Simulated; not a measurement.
# BaBr2 (Pnma): V_Ba (site 2), q = +1

Aim: the structure, spin and electronic states of V_Ba (site 2) in BaBr2 (Pnma) with charge +1. The model is a cell of 96 host atoms with 1 Ba taken out.

Calculated with an electronic-structure code; plane-wave PAW DFT, PBEsol, r2SCAN and PBE0 form with 0.26 exact exchange; relaxation and single points of a defect supercell at fixed charge in a uniform background.

In doubt: warnings of the run leave room for a lower electronic state, so energies may not be the lowest and differences between runs may mislead.

**1. Starting point**

The cell holds 95 atoms: 31 Ba and 64 Br. Its edges and angles: a = 21.968 Å, b = 12.768 Å, c = 19.026 Å, α = 56.8°, β = 76.7°, γ = 46.5°. It derives from BaBr2 (space group Pnma). Nearest the centre at fractional (0.279, 0.560, 0.596): Br45 at 3.18 Å, Br19 at 3.20 Å, Br43 at 3.20 Å, Br41 at 3.26 Å, Br34 at 3.34 Å, Br32 at 3.36 Å, Br33 at 3.36 Å, Br14 at 3.71 Å. The cell carries charge +1.

Screening for the image-charge correction: ε∞ = (3.83, 3.85, 3.88), ε0 = (11.31, 10.18, 11.19), computed on the host (DFPT, PBEsol).

The cell's shortest repeat is 12.8 Å.

Spin is on, and the cell's moment is fixed at 1 μB.

**2. Relaxation, PBEsol**

Each atom starts 0.03 Å or so off its site in a random direction: a symmetric start keeps its symmetry, and would miss off-centre moves and Jahn–Teller distortions. Forces are taken at the zone centre alone. The cell holds 1 electron fewer than the neutral one, with a uniform background that keeps it neutral on the whole. The electron count is odd, so at least one spin is unpaired; this run locks the moment at 1 μB.

A first try with fixed occupations did not converge (298 cycles in all, 27 s). This run has a Fermi–Dirac width of 0.01 eV.

Contents of qp1_M1.relax_smeared/input.yaml:

```yaml
crystal:
  lattice:
    - [0.0, 4.90570147, 9.82773338]
    - [8.15060783, 0.0, 9.82773338]
    - [8.15060783, 4.90570147, 0.0]
  atoms:
    - { symbol: Ba, position: [0.442436, 0.439929, 0.807564] }
    - { symbol: Ba, position: [0.942436, 0.939929, 0.307564] }
    - { symbol: Ba, position: [0.057564, 0.060071, 0.692436] }
    - { symbol: Ba, position: [0.557564, 0.560071, 0.192436] }
    - { symbol: Ba, position: [0.060071, 0.557564, 0.189929] }
    - { symbol: Ba, position: [0.560071, 0.057564, 0.689929] }
    - { symbol: Ba, position: [0.439929, 0.942436, 0.310071] }
    - { symbol: Ba, position: [0.939929, 0.442436, 0.810071] }
    - { symbol: Br, position: [0.195649, 0.973551, 0.054351] }
    - { symbol: Br, position: [0.695649, 0.473551, 0.554351] }
    - { symbol: Br, position: [0.304351, 0.526449, 0.445649] }
    - { symbol: Br, position: [0.804351, 0.026449, 0.945649] }
    - { symbol: Br, position: [0.026449, 0.304351, 0.223551] }
    - { symbol: Br, position: [0.526449, 0.804351, 0.723551] }
    - { symbol: Br, position: [0.473551, 0.195649, 0.276449] }
    - { symbol: Br, position: [0.973551, 0.695649, 0.776449] }
    - { symbol: Br, position: [0.2316, 0.838613, 0.5184] }
    - { symbol: Br, position: [0.7316, 0.338613, 0.0184] }
    - { symbol: Br, position: [0.2684, 0.661387, 0.9816] }
    - { symbol: Br, position: [0.7684, 0.161387, 0.4816] }
    - { symbol: Br, position: [0.161387, 0.2684, 0.588613] }
    - { symbol: Br, position: [0.661387, 0.7684, 0.088613] }
    - { symbol: Br, position: [0.338613, 0.2316, 0.911387] }
    - { symbol: Br, position: [0.838613, 0.7316, 0.411387] }
  supercell: [2, 1, 2]
  defects: [{ vacancy: 27 }]
total_charge: 1
basis:
  ecutwfc: 420
  xc_grid: 2
hamiltonian:
  xc: pbesol
kpoints:
  mp_grid: { grid: [1, 1, 1] }
magnetization:
  spin_polarized: true
  initial_magnetization: 1
  spin_locking: { lock_magnetization: hard }
scf:
  occupations: { method: fermi_dirac, width: 0.01 }
  max_iter: 100
output:
  forces: true
  charged_corrections:
    epsilon: [3.83, 3.85, 3.88]
    static_epsilon: [11.31, 10.18, 11.19]
    defect_position: [0.278591, 0.559412, 0.596409]
relax:
  f_tol: 0.02
  max_steps: 60
  random_displacement: { amplitude: 0.03, seed: 6282 }
checkpoint:
  write: "../qp1_M1.relax_smeared.run"
  compress: false
  write_wavefunctions: true
  write_every: 100000
```

Launch:

```sh
$ dft run input.yaml --threads 32 --pin off --max-ram 131891MiB --backend cuda --events-out ev --progress --plain --runs-dir out
```

Numbers of over 12 decimals in the logs are rounded to 6 here.

Log:

```text
[... repeated set-up lines and file paths are left out, and long positions are rounded to six places ...]
Engine: dft, aarch64-unknown-linux-gnu
Pseudopotentials: kind: paw
Pseudopotential: Ba, paw, valence charge 10, recommended cutoff 420 eV (normal), Ba.paw
Pseudopotential: Br, paw, valence charge 7, recommended cutoff 420 eV (normal), Br.paw
Functional definition: PBEsol
  exchange = pbesol_x
  correlation = pbesol_c
device memory: the entry about to start is reckoned to put 10.8 GiB on a device that reports 182.5 GiB free
GPU FFT provider: cuFFT
GPU libraries: cuBLAS 13.8.1, cuFFT 12.4.0, cuSOLVER 12.3.2
GPU matrix products: emulated (plane waves: as basis.precision tells), large ones in fixed point in workspaces of 1.00 GiB
Crystal: 95 atoms, lattice volume = 3143.652 Å³
Basis set: ecut = 420 eV, 61379 PW (Γ), exchange–correlation on 300×180×256 points (8 copies of the dense FFT grid, shifted against one another)
Bands: 474, of which v1, the nominal top of the filled ones, is band 379 counted from 1 (378 counted from 0)
Symmetry: 1 space group operations
k-points: 1
Non-local potential: Ba, projectors of the file, l = 0: 3, l = 1: 2, l = 2: 2, l = 3: 2
Non-local potential: Br, projectors of the file, l = 0: 2, l = 1: 2, l = 2: 2
PAW form: soft (Blöchl's): semilocal exchange-correlation on the pseudo side does not see the compensation charge
PAW frozen core: Ba, regenerated for the run's functional, and the local potential with it (the file was generated under x = pbe(κ = 0.804, μ = 0.219515), c = pbe(β = 0.066725))
PAW frozen core: Br, regenerated for the run's functional, and the local potential with it (the file was generated under x = pbe(κ = 0.804, μ = 0.219515), c = pbe(β = 0.066725))
PAW one-centre angular grid: Ba, 194 points (default); XC on 64 Gauss nodes
PAW one-centre angular grid: Br, 110 points (default); XC on 64 Gauss nodes
Initial density: superposition of atomic densities (chi_scale 0.1, normalization cell, long waves kept (reshape's long-wave potential 0.39 eV rms))
Starting moments: Σ|m| = 1 μB on 95 of 95 sites
Initial wavefunctions: pseudopotential atomic-orbital guess
GPU buffer pool allocated for 1728000 grid points (all kernels)
GPU transforms: local potential and band sums: pruned to the plane-wave sphere, on 150×90×125
Functional: x = pbesol(κ = 0.804, μ = 0.123457), c = pbesol(β = 0.046)
SCF iter   1: F=—  HF=-357130.570877 eV  |Δ(HF+E_count)|=         —  Δρ=1.87e-2 (↑1.79e-2 ↓1.87e-2)  dr2=1.36e2  dr2_m=4.61e-2  M=1.000 μB ∫|m|=1.039 μB  Hψ=5160
preconditioner: auto → Resta (q_TF=auto, 2.152 Å⁻¹)  ε∞=3.6  [insulator: Δε(μ)=0.118 eV  Ē_g=10.781 eV  σ=0.010 eV  W_gap=0.99  n_scr=532 (ndim 8)  ℏωp=17.5 eV  f_vac=0.004  D(μ)=0.92/eV (n_scr^D=0)  ε∞_Penn≈3.6]
spin=Collinear: Resta preconditioning applied to the charge; magnetization (m = ρ↑ − ρ↓) channel mixes plain (no charge-response kernel on spin).
SCF iter   2: F=—  HF=-357103.618833 eV  |Δ(HF+E_count)|=    2.70e1  Δρ=1.17e-2 (↑1.10e-2 ↓1.17e-2)  dr2=5.55e1  dr2_m=4.97e-2  M=1.000 μB ∫|m|=1.088 μB  Hψ=1837
SCF iter   3: F=—  HF=-357092.903674 eV  |Δ(HF+E_count)|=    1.07e1  Δρ=8.81e-3 (↑7.12e-3 ↓8.81e-3)  dr2=2.78e1  dr2_m=9.17e-2  M=1.000 μB ∫|m|=1.091 μB  Hψ=2601
SCF iter   4: F=—  HF=-357088.708745 eV  |Δ(HF+E_count)|=    4.19e0  Δρ=6.41e-3 (↑5.07e-3 ↓6.41e-3)  dr2=1.44e1  dr2_m=5.20e-2  M=1.000 μB ∫|m|=1.093 μB  Hψ=1124
SCF iter   5: F=—  HF=-357087.761239 eV  |Δ(HF+E_count)|=   9.48e-1  Δρ=6.08e-3 (↑4.86e-3 ↓6.08e-3)  dr2=1.46e1  dr2_m=4.04e-2  M=1.000 μB ∫|m|=1.080 μB  Hψ=1814
SCF iter   6: F=—  HF=-357086.671111 eV  |Δ(HF+E_count)|=    1.09e0  Δρ=3.58e-3 (↑2.47e-3 ↓3.58e-3)  dr2=3.87e0  dr2_m=3.18e-2  M=1.000 μB ∫|m|=1.136 μB  Hψ=1154
SCF iter   7: F=—  HF=-357086.669639 eV  |Δ(HF+E_count)|=   1.47e-3  Δρ=5.05e-3 (↑4.54e-3 ↓5.05e-3)  dr2=9.35e0  dr2_m=2.50e-2  M=1.000 μB ∫|m|=1.073 μB  Hψ=1410  recentre
SCF iter   8: F=—  HF=-357086.379784 eV  |Δ(HF+E_count)|=   2.90e-1  Δρ=2.85e-3 (↑1.69e-3 ↓2.85e-3)  dr2=2.99e0  dr2_m=2.76e-2  M=1.000 μB ∫|m|=1.145 μB  Hψ=1702
SCF iter   9: F=—  HF=-357086.259027 eV  |Δ(HF+E_count)|=   1.21e-1  Δρ=2.11e-3 (↑1.71e-3 ↓2.11e-3)  dr2=1.65e0  dr2_m=9.07e-3  M=1.000 μB ∫|m|=1.090 μB  Hψ=776
SCF iter  10: F=—  HF=-357086.212311 eV  |Δ(HF+E_count)|=   4.67e-2  Δρ=1.90e-3 (↑1.63e-3 ↓1.90e-3)  dr2=1.51e0  dr2_m=8.84e-3  M=1.000 μB ∫|m|=1.187 μB  Hψ=824
SCF iter  11: F=—  HF=-357086.177163 eV  |Δ(HF+E_count)|=   3.51e-2  Δρ=1.62e-3 (↑1.18e-3 ↓1.62e-3)  dr2=9.27e-1  dr2_m=8.34e-3  M=1.000 μB ∫|m|=1.124 μB  Hψ=1120
SCF iter  12: F=—  HF=-357086.156109 eV  |Δ(HF+E_count)|=   2.11e-2  Δρ=9.17e-4 (↑5.20e-4 ↓9.17e-4)  dr2=1.89e-1  dr2_m=4.17e-3  M=1.000 μB ∫|m|=1.191 μB  Hψ=776
SCF iter  13: F=—  HF=-357086.153911 eV  |Δ(HF+E_count)|=   2.20e-3  Δρ=8.30e-4 (↑4.04e-4 ↓8.30e-4)  dr2=1.20e-1  dr2_m=5.38e-3  M=1.000 μB ∫|m|=1.355 μB  Hψ=818
SCF iter  14: F=—  HF=-357086.155338 eV  |Δ(HF+E_count)|=   1.43e-3  Δρ=9.84e-4 (↑9.84e-4 ↓3.43e-4)  dr2=1.52e-1  dr2_m=6.46e-3  M=1.000 μB ∫|m|=1.556 μB  Hψ=837
SCF iter  15: F=—  HF=-357086.155659 eV  |Δ(HF+E_count)|=   3.21e-4  Δρ=6.60e-4 (↑5.70e-4 ↓6.60e-4)  dr2=6.86e-2  dr2_m=7.08e-3  M=1.000 μB ∫|m|=1.638 μB  Hψ=776
SCF iter  16: F=—  HF=-357086.156585 eV  |Δ(HF+E_count)|=   9.26e-4  Δρ=7.01e-4 (↑7.01e-4 ↓3.01e-4)  dr2=3.71e-2  dr2_m=6.04e-3  M=1.000 μB ∫|m|=1.856 μB  Hψ=814
SCF iter  17: F=—  HF=-357086.155781 eV  |Δ(HF+E_count)|=   8.04e-4  Δρ=4.92e-4 (↑4.92e-4 ↓3.26e-4)  dr2=6.99e-3  dr2_m=4.45e-3  M=1.000 μB ∫|m|=1.876 μB  Hψ=776
SCF iter  18: F=—  HF=-357086.170673 eV  |Δ(HF+E_count)|=   1.49e-2  Δρ=3.97e-4 (↑3.97e-4 ↓3.73e-4)  dr2=1.18e-2  dr2_m=3.45e-3  M=1.000 μB ∫|m|=2.110 μB  Hψ=1638
SCF iter  19: F=—  HF=-357086.174787 eV  |Δ(HF+E_count)|=   4.11e-3  Δρ=5.46e-4 (↑5.46e-4 ↓2.63e-4)  dr2=2.05e-2  dr2_m=3.38e-3  M=1.000 μB ∫|m|=2.215 μB  Hψ=1452
SCF iter  20: F=—  HF=-357086.174934 eV  |Δ(HF+E_count)|=   1.47e-4  Δρ=3.07e-4 (↑3.07e-4 ↓1.95e-4)  dr2=6.85e-3  dr2_m=1.33e-3  M=1.000 μB ∫|m|=2.244 μB  Hψ=1412
SCF iter  21: F=—  HF=-357086.176772 eV  |Δ(HF+E_count)|=   1.84e-3  Δρ=4.24e-4 (↑1.35e-4 ↓4.24e-4)  dr2=2.92e-2  dr2_m=1.30e-3  M=1.000 μB ∫|m|=2.240 μB  Hψ=1617  recentre
SCF iter  22: F=—  HF=-357086.175722 eV  |Δ(HF+E_count)|=   1.05e-3  Δρ=2.72e-4 (↑2.72e-4 ↓8.98e-5)  dr2=6.17e-3  dr2_m=7.07e-4  M=1.000 μB ∫|m|=2.260 μB  Hψ=1203
SCF iter  23: F=—  HF=-357086.175935 eV  |Δ(HF+E_count)|=   2.13e-4  Δρ=1.65e-4 (↑1.12e-4 ↓1.65e-4)  dr2=4.62e-3  dr2_m=3.19e-4  M=1.000 μB ∫|m|=2.287 μB  Hψ=1380
[...]
relax step  17: F+E_penalty+E_count = -357087.04954330 eV  Δ(F+E_penalty+E_count) = -1.771e-1 eV  max|allowed force component| = 2.298e-1 eV/Å  Δτ_max = 0.1949 Å  (6 SCF iters, dr2 threshold 6.10e-5 eV, accepted)
relax step  18: F+E_penalty+E_count = -357087.16968568 eV  Δ(F+E_penalty+E_count) = -1.201e-1 eV  max|allowed force component| = 2.769e-1 eV/Å  Δτ_max = 0.1961 Å  (5 SCF iters, dr2 threshold 4.58e-5 eV, accepted)
relax step  19: F+E_penalty+E_count = -357087.28262873 eV  Δ(F+E_penalty+E_count) = -1.129e-1 eV  max|allowed force component| = 1.930e-1 eV/Å  Δτ_max = 0.1948 Å  (5 SCF iters, dr2 threshold 6.64e-5 eV, accepted)
relax step  20: F+E_penalty+E_count = -357087.35847439 eV  Δ(F+E_penalty+E_count) = -7.585e-2 eV  max|allowed force component| = 7.577e-2 eV/Å  Δτ_max = 0.1950 Å  (6 SCF iters, dr2 threshold 1.81e-5 eV, accepted)
relax step  21: F+E_penalty+E_count = -357087.19646078 eV  Δ(F+E_penalty+E_count) = +1.620e-1 eV  max|allowed force component| = 6.373e-1 eV/Å  Δτ_max = 0.1952 Å  (12 SCF iters, dr2 threshold 8.85e-7 eV, rejected (line search))
relax step  22: F+E_penalty+E_count = -357087.39298309 eV  Δ(F+E_penalty+E_count) = -3.451e-2 eV  max|allowed force component| = 6.279e-2 eV/Å  Δτ_max = 0.0976 Å  (9 SCF iters, accepted)
relax step  23: F+E_penalty+E_count = -357087.40313700 eV  Δ(F+E_penalty+E_count) = -1.015e-2 eV  max|allowed force component| = 6.627e-2 eV/Å  Δτ_max = 0.0872 Å  (8 SCF iters, dr2 threshold 6.08e-7 eV, accepted)
relax step  24: F+E_penalty+E_count = -357087.38281347 eV  Δ(F+E_penalty+E_count) = +2.032e-2 eV  max|allowed force component| = 1.601e-1 eV/Å  Δτ_max = 0.1500 Å  (7 SCF iters, dr2 threshold 3.02e-6 eV, rejected (line search))
relax step  25: F+E_penalty+E_count = -357087.41020889 eV  Δ(F+E_penalty+E_count) = -7.072e-3 eV  max|allowed force component| = 2.422e-2 eV/Å  Δτ_max = 0.0368 Å  (8 SCF iters, accepted)
relax step  26: F+E_penalty+E_count = -357087.40741987 eV  Δ(F+E_penalty+E_count) = +2.789e-3 eV  max|allowed force component| = 1.569e-1 eV/Å  Δτ_max = 0.0409 Å  (7 SCF iters, rejected (line search))
relax step  27: F+E_penalty+E_count = -357087.41173299 eV  Δ(F+E_penalty+E_count) = -1.524e-3 eV  max|allowed force component| = 2.273e-2 eV/Å  Δτ_max = 0.0195 Å  (7 SCF iters, accepted)
relax step  28: F+E_penalty+E_count = -357087.41256713 eV  Δ(F+E_penalty+E_count) = -8.341e-4 eV  max|allowed force component| = 2.173e-2 eV/Å  Δτ_max = 0.0375 Å  (7 SCF iters, accepted)
relax step  29: F+E_penalty+E_count = -357087.41331527 eV  Δ(F+E_penalty+E_count) = -7.481e-4 eV  max|allowed force component| = 2.116e-2 eV/Å  Δτ_max = 0.0348 Å  (6 SCF iters, dr2 threshold 4.16e-7 eV, accepted)
relax step  30: F+E_penalty+E_count = -357087.41397731 eV  Δ(F+E_penalty+E_count) = -6.620e-4 eV  max|allowed force component| = 8.806e-3 eV/Å  Δτ_max = 0.0497 Å  (7 SCF iters, dr2 threshold 4.09e-7 eV, accepted)
relax step  31: F+E_penalty+E_count = -357087.41397732 eV  Δ(F+E_penalty+E_count) = -1.286e-8 eV  max|allowed force component| = 8.758e-3 eV/Å  Δτ_max = 0.0000 Å  (2 SCF iters, accepted)
SCF iter   1: F=—  HF=-357087.425015 eV  |Δ(HF+E_count)|=         —  Δρ=2.85e-4 (↑2.76e-4 ↓2.85e-4)  dr2=3.37e-2  dr2_m=5.37e-5  M=1.000 μB ∫|m|=1.084 μB  Hψ=3298
SCF iter   2: F=—  HF=-357087.419590 eV  |Δ(HF+E_count)|=   5.43e-3  Δρ=1.46e-4 (↑1.37e-4 ↓1.46e-4)  dr2=6.66e-3  dr2_m=2.57e-5  M=1.000 μB ∫|m|=1.084 μB  Hψ=1478
SCF iter   3: F=—  HF=-357087.415211 eV  |Δ(HF+E_count)|=   4.38e-3  Δρ=6.39e-5 (↑6.01e-5 ↓6.39e-5)  dr2=6.26e-4  dr2_m=5.95e-6  M=1.000 μB ∫|m|=1.084 μB  Hψ=1340
SCF iter   4: F=—  HF=-357087.417972 eV  |Δ(HF+E_count)|=   2.76e-3  Δρ=1.28e-5 (↑1.23e-5 ↓1.28e-5)  dr2=2.67e-5  dr2_m=1.74e-7  M=1.000 μB ∫|m|=1.084 μB  Hψ=1460
SCF iter   5: F=—  HF=-357087.414634 eV  |Δ(HF+E_count)|=   3.34e-3  Δρ=4.43e-6 (↑3.64e-6 ↓4.43e-6)  dr2=3.06e-6  dr2_m=3.83e-8  M=1.000 μB ∫|m|=1.084 μB  Hψ=1460
SCF iter   6: F=—  HF=-357087.414635 eV  |Δ(HF+E_count)|=   1.10e-6  Δρ=1.47e-6 (↑1.33e-6 ↓1.47e-6)  dr2=2.88e-7  dr2_m=2.68e-9  M=1.000 μB ∫|m|=1.084 μB  Hψ=1484
SCF iter   7: F=-357087.414636 eV  HF=-357087.414636 eV  |Δ(HF+E_count)|=   2.99e-7  Δρ=4.92e-7 (↑3.24e-7 ↓4.92e-7)  dr2=4.15e-8  dr2_m=7.56e-10  M=1.000 μB ∫|m|=1.084 μB  Hψ=3035
SCF 32 converged in 7 iterations: F = -357087.414636 eV  dr2 = 4.15e-8
relax step  32: F+E_penalty+E_count = -357087.41463554 eV  Δ(F+E_penalty+E_count) = -6.582e-4 eV  max|allowed force component| = 1.198e-2 eV/Å  Δτ_max = 0.0579 Å  (7 SCF iters, accepted)
NSCF: frozen V_eff on 1 k-points
the band table was solved once a step of the walk had ended and its energy, with any forces and stress, was formed, with the checks that follow a solve (5468 applications of the Hamiltonian). They found nothing against the state; [...]
SCF converged after 7 iterations
Stability checked in part: among states of this total moment the steps that led to this state did not find it unstable. No probe was made; neither looks for a lower state of another moment (fixed_total_moment; see scf.lower_state_search)
Magnetization: 1.0000 μB (379.0000 up, 378.0000 down)
Absolute magnetization: 1.0683 μB (∫|ρ↑−ρ↓|, with the PAW one-centre terms)
Spin contamination: 0.0013 ħ² per cell (⟨S²⟩ above its minimum at these occupations)
Per-site moments (μB) at R_I (Å): [(0.00318809, 1.289072), (6.493021699736273e-6, 1.281905), (0.00154454, 1.304563), [... 6 left out ...]
Free energy (F): -357087.414636 eV
Harris-Foulkes:  -357087.414636 eV  (|F-HF|=3.49e-10)
Internal energy: -357087.414636 eV  (E = F + TS)
E sigma→0 (E₀):  -357087.414636 eV
Fermi energy:    4.559606 (↑ 5.090502, ↓ 4.555885) eV
--- Per-component energies (eV) ---
  E_band       = -2530.768941
  E_kinetic    = 13796.044970
  E_local      = -22134.624249  (includes V_loc(G=0)·N_el)
  E_nonlocal   = 6320.692278
  E_hartree    = 6138.767305
  E_xc         = -21950.828098
  E_vxc        = -10901.002838  (∫ρ·V_xc dr)
  E_paw        = -300333.157504  (= ΣΔE_a)
  E_vpaw       = -1889.414714  (= ΣTr[D̂ρ^β])
  E_aug_tail   = -0.000069  (compensation charges beyond the density's cutoff)
  E_ewald      = -38934.908997
  E_core_change = 10.599728  (= ΣΔE_core)
  E_smearing   = -0.000000  (= −TS)
  E_closure    = 0.000000  (closes the sum)
  E_deformation_potential = 12.530866  (in the stress; not in F)
  Σ components = -357087.414636   (vs F -357087.414636, Δ=0.00e0)
--- Forces (eV/Å), atoms counted from 1 ---
  atom   1  Ba     0.00180440     0.00263099     0.00202398
  atom   2  Ba     0.00020371    -0.00121805     0.00115045
  [... 4 atoms left out ...]
  [... 89 more lines of this table ...]
  max |Σ_I F_I| component: 1.05e-4 eV/Å
--- Charged-cell corrections in eV (Makov–Payne, q = +1.000 e, ε = [11.310, 10.180, 11.190]) ---
  F (periodic)     = -357087.414636  (uncorrected; the corrections below are reported, never added to it)
  E_corr1          = +0.126212  (monopole, q²α_M/2ε̄L, of the cell on which ε is isotropic)
  F Makov-Payne    = -357087.288424  (F + E_corr1; no measured alignment; for a localised charge, not one spread in a band: unchecked)
  no potential alignment in this run, which stands beside a crystal: run the host's input off dft write-host-input, and read the two finished runs by dft place-levels (neither reads a slab, a wire or a sheet, whose cell leaves a vacuum)
--- Band table (eV) ---
  k-point 0 ↑: bands = ["-21.6306", "-21.5929", "-21.5533", "-21.5440", "-21.5361", "-21.5277", "-21.5144", "-21.5065", "-21.5038", [... rest cut ...]
  k-point 0 ↓: bands = ["-21.6300", "-21.5929", "-21.5533", "-21.5439", "-21.5340", "-21.5277", "-21.5144", "-21.5065", "-21.5038", [... rest cut ...]
--- Relaxed structure (32 steps of the walk, 28 accepted, 0 SCFs on fresh bases) ---
  F+E_penalty+E_count = -357087.41463554 eV   max|allowed force component| = 1.198e-2 eV/Å
  atoms:
    - { symbol: Ba, position: [0.217757, 0.425818, 0.418983] }
    - { symbol: Ba, position: [0.480581, 0.924718, 0.171340] }
    [... 4 atoms left out ...]
  [... 89 more lines of this table ...]
```

The job ended after 59 s (1 × NVIDIA GB200 with 32 threads of Arm Neoverse V2, shared host; peak memory 3.2 GiB; 3.9 min of CPU time).

The steps of the relaxation (22 of 32):

```tsv
step	energy less that of the first step (eV)	largest force component (eV/Å)
1	0.0000	0.2880
2	-0.3313	0.1588
4	-0.4780	0.1059
5	-0.5119	0.0277
7	-0.5142	0.0069
8	-0.5148	0.0104
10	-0.5020	0.1596
11	-0.5352	0.0766
13	-0.5665	0.1568
14	-0.5923	0.0609
16	-0.6966	0.2470
17	-0.8736	0.2298
19	-1.1067	0.1930
20	-1.1826	0.0758
22	-1.2171	0.0628
23	-1.2272	0.0663
25	-1.2343	0.0242
26	-1.2315	0.1569
28	-1.2367	0.0217
29	-1.2374	0.0212
31	-1.2381	0.0088
32	-1.2387	0.0120
```

Relaxation steps 10, 21, 24, 26 were tried and not accepted.

The atoms that moved most (Å, from the sites as typed, ahead of the random displacement):

```tsv
atom	dx	dy	dz	length
Br35	-1.012	-1.412	0.347	1.772
Br10	0.552	0.698	-0.128	0.899
Br43	-0.181	-0.643	0.416	0.787
Br34	-0.370	-0.519	0.012	0.638
Br41	0.345	0.317	-0.102	0.480
Ba30	-0.372	-0.045	-0.262	0.457
Ba29	-0.260	-0.097	-0.359	0.454
Ba74	-0.130	-0.043	0.335	0.362
```

The largest force component ends at 0.0120 eV/Å, within the tolerance of 0.02 eV/Å. The energy fell by 1.24 eV, counted from the randomly displaced start.

The atoms nearest to the centre after the run:

```tsv
atom	distance (Å)
Br43	2.545
Br19	2.949
Br41	2.951
Br45	3.016
Br34	3.188
Br33	3.656
Br32	3.681
Br84	3.966
Br14	3.982
```

Among the atoms that came to bonding distance: Br35–Br43 2.71 Å (from 3.76); Br41–Br43 2.50 Å (from 3.65); Br34–Br19 2.92 Å (from 3.76).

(Part 1 of 2 ends here.)

[Logs are printed without paths, hosts, clocks, repeated set-up lines and the standing remarks that a program may print on its own settings, such as how far it seeks lower states.]

[Hosts, paths, dates, database ids (printed as entryN), source tags and the programs' standing remarks are cut or masked in the printed files.]

[A defect's name tells the site on which it was built; relaxed atoms can leave that site.]

[For some hosts the program warned that the k-mesh of the response run may be too coarse for force constants and the static dielectric constant; such warnings are not shown here.]
